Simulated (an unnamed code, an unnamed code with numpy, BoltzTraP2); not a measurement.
# Strain and the band edges of ZnGaAsSe, part 2 of 2

What does a small strain do to the gap and valleys of ZnGaAsSe? The cell was relaxed beforehand at this level; its volume lies 7.6 % under that of the starting entry.

unnamed code; DFT PBEsol+D3(BJ), scalar-relativistic, plane waves, PAW.

So far. Step 5 (Strained cell: uniform, -0.5 %): The pressure is 1.12 GPa.

## 8. Strained cell: along z, +0.5 % (continued)

From the run's Fermi level; bands 1 to 28 are filled. Levels at the listed points:

```csv
k1,k2,k3,band 26 (eV),band 27 (eV),band 28 (eV),band 29 (eV),band 30 (eV),band 31 (eV)
0,0,0,-0.6193,-0.4335,-0.4335,0.4334,1.218,3.96
0,0.5,0.5,-3.138,-1.592,-1.435,0.9123,1.44,2.125
0.5,0,0.5,-3.138,-1.592,-1.435,0.9123,1.44,2.125
0.5,0.5,0,-3.138,-1.592,-1.435,0.9123,1.44,2.125
0,0,0,-0.6193,-0.4335,-0.4335,0.4334,1.218,3.96
```

## 9. Strained cell: along z, -0.5 %

The same strain reversed: the difference of the two runs gives the linear term.

The cell differs from the one that the last finished run ended in (a 6.897 → 6.836 Å, b 6.897 → 6.836 Å, c 6.897 → 6.836 Å, α 33.3 → 33.6°, β 33.3 → 33.6°, γ 33.3 → 33.6°).

Input file input.yaml:

```yaml
crystal:
  lattice:
    - [1.9746630005, 1.1400723774, 6.4443400224]
    - [-1.9746630005, 1.1400723774, 6.4443400224]
    - [0.0, -2.2801442672, 6.4443401078]
  atoms:
    - { symbol: Zn, position: [0.9981185477, 0.9981185477, 0.9981185477] }
    - { symbol: Ga, position: [0.5014649277, 0.5014649277, 0.5014649277] }
    - { symbol: As, position: [0.8747969016, 0.8747969016, 0.8747969016] }
    - { symbol: Se, position: [0.375618623, 0.375618623, 0.375618623] }
kpoints:
  mp_grid: { grid: [6, 6, 6] }
hamiltonian:
  xc: pbesol
  dispersion: d3bj
scf:
  occupations: { method: gaussian, width: 0.01 }
  n_extra_bands: 8
output:
  forces: true
  stress: true
  eigenvalues: true
  eigenstates:
    kpoints:
      - [0.0, 0.0, 0.0]
      - [0.0, 0.5, 0.5]
      - [0.5, 0.0, 0.5]
      - [0.5, 0.5, 0.0]
      - [0.0, 0.0, 0.0]
  write_potential: true
  volumetric_format: npy
relax:
  adjacent_minimum: "off"
  f_tol: 0.002
  max_steps: 30
```

The run is started by

```sh
> dft run input.yaml --threads 2 --pin off --max-ram 5120MiB --backend cpu --events-out ev --progress --plain --runs-dir out
```

Numbers of over 12 decimals in the logs are rounded to 6 here.

Output:

```text
[...]
Crystal: 4 atoms, lattice volume = 87.047 Å³
Basis set: ecut = 420 eV, 1731 PW (Γ), FFT grids on a1−a2, a2, −a2+a3, exchange–correlation on 54×96×54 points (8 copies of the dense FFT grid, shifted against one another)
Bands: 36, of which v1, the nominal top of the filled ones, is band 28 counted from 1 (27 counted from 0)
Symmetry: 6 space group operations
[...]
--- Relaxed structure (4 steps of the walk, 4 accepted, 0 SCFs on fresh bases) ---
  F+E_penalty+E_count = -17264.40568619 eV   max|allowed force component| = 1.945e-3 eV/Å
  atoms:
    - { symbol: Zn, position: [0.998288, 0.998288, 0.998288] }
    - { symbol: Ga, position: [0.501592, 0.501592, 0.501592] }
    - { symbol: As, position: [0.874664, 0.874664, 0.874664] }
    - { symbol: Se, position: [0.375454, 0.375454, 0.375454] }
[key lines of the parts left out:]
SCF converged after 3 iterations
Free energy (F): -17264.405686 eV
Fermi energy:    8.499487 eV
P = ⅓ Tr σ = 0.3646 GPa (3.646 kbar)
```

Wall time 5.8 s (2 threads of AMD EPYC 9R45, shared host); peak memory 0.51 GiB.

From the run's Fermi level; bands 1 to 28 are filled. Levels at the listed points:

```csv
k1,k2,k3,band 26 (eV),band 27 (eV),band 28 (eV),band 29 (eV),band 30 (eV),band 31 (eV)
0,0,0,-0.578,-0.4745,-0.4745,0.4745,1.143,3.91
0,0.5,0.5,-3.228,-1.63,-1.421,0.9437,1.392,2.126
0.5,0,0.5,-3.228,-1.63,-1.421,0.9437,1.392,2.126
0.5,0.5,0,-3.228,-1.63,-1.421,0.9437,1.392,2.126
0,0,0,-0.578,-0.4745,-0.4745,0.4745,1.143,3.91
```

## 10. Deformation potentials

Levels of different cells share no zero. Differences between bands need none; single edges are taken against a deep semicore band.

This step: DFT PBEsol+D3(BJ), scalar-relativistic, plane waves, PAW (unnamed code with numpy post-processing).

Numbers from this step:

* modulus for uniform scaling (Voigt): 72.2 GPa
* conduction volume potential: -8.503 eV, from the deepest semicore band
* valence volume potential: -2.538 eV, from the deepest semicore band
* longitudinal constants: 130, 130, 137.4 GPa, along x, y and z of the run's Cartesian frame, ions relaxed
* effective acoustic potentials: 8.39, 3.72 eV, electrons and holes, as the scattering model takes them: the volume part, with a shear part where a uniaxial potential or b and d were obtained; below cubic symmetry the r.m.s. over the strain directions that were run, each counted once
* bulk modulus: 72.2 GPa
* volume deformation potential of the gap: -5.965 eV, dE_gap/dlnV
* pressure coefficient of the gap: 82.6 meV/GPa

Central differences at +-0.005; hydro per unit volume strain; mean over a degenerate set; potential at the nuclei: smooth potential under a Gaussian of 0.2 Å, mean over atoms; neither reference gives absolute potentials. Deformation, by row:

```csv
strain,band,point,kx (Å⁻¹),ky (Å⁻¹),kz (Å⁻¹),"dE/d(strain), from the electrostatic potential at the nuclei (eV)",the same from the deepest semicore band (eV),lowest branch less the mean (eV),highest branch less the mean (eV)
hydro,conduction,Γ,0,0,0,-,-8.503,-,-
hydro,conduction,F,0.795,0.459,-0.323,-,-3.865,-,-
hydro,valence,Γ,0,0,0,-,-2.538,0,0
xx,conduction,Γ,0,0,0,-,-8.676,-,-
xx,conduction,F,0.795,0.459,-0.323,-,-0.326,-,-
xx,conduction,F,0,-0.919,-0.323,-,-6.069,-,-
xx,valence,Γ,0,0,0,-,-3.79,-3.65,3.65
zz,conduction,Γ,0,0,0,-,-8.091,-,-
zz,conduction,F,0.795,0.459,-0.323,-,-7.125,-,-
zz,valence,Γ,0,0,0,-,0.114,0,0
```

One per cent more volume, by uniform scaling, moves the gap of 0.91 eV by -60 meV.

## 11. Summary of results

* modulus for uniform scaling (Voigt): 72.2 GPa
* conduction volume potential: -8.503 eV, from the deepest semicore band
* valence volume potential: -2.538 eV, from the deepest semicore band
* longitudinal constants: 130, 130, 137.4 GPa, along x, y and z of the run's Cartesian frame, ions relaxed
* effective acoustic potentials: 8.39, 3.72 eV, electrons and holes, as the scattering model takes them: the volume part, with a shear part where a uniaxial potential or b and d were obtained; below cubic symmetry the r.m.s. over the strain directions that were run, each counted once
* bulk modulus: 72.2 GPa
* volume deformation potential of the gap: -5.965 eV, dE_gap/dlnV
* pressure coefficient of the gap: 82.6 meV/GPa

In words: The gap changes by -5.96 eV per unit of uniform volume strain, and by 83 meV per GPa of hydrostatic pressure. Uniform shrinking of the cell opens the gap. Differences between bands need no reference. Shifts of a single edge depend on the reference, and the one used here is not absolute. Spin–orbit coupling is left out, which can shift and split bands of the heavier elements.

[Launcher and loader lines and one remark on files are left out of these logs.]

[Logs are printed without paths, hosts, clocks, repeated set-up lines and the standing remarks that a program may print on its own settings, such as how far it seeks lower states.]

[Hosts, paths, dates, database ids (printed as entryN), source tags and the programs' standing remarks are cut or masked in the printed files.]
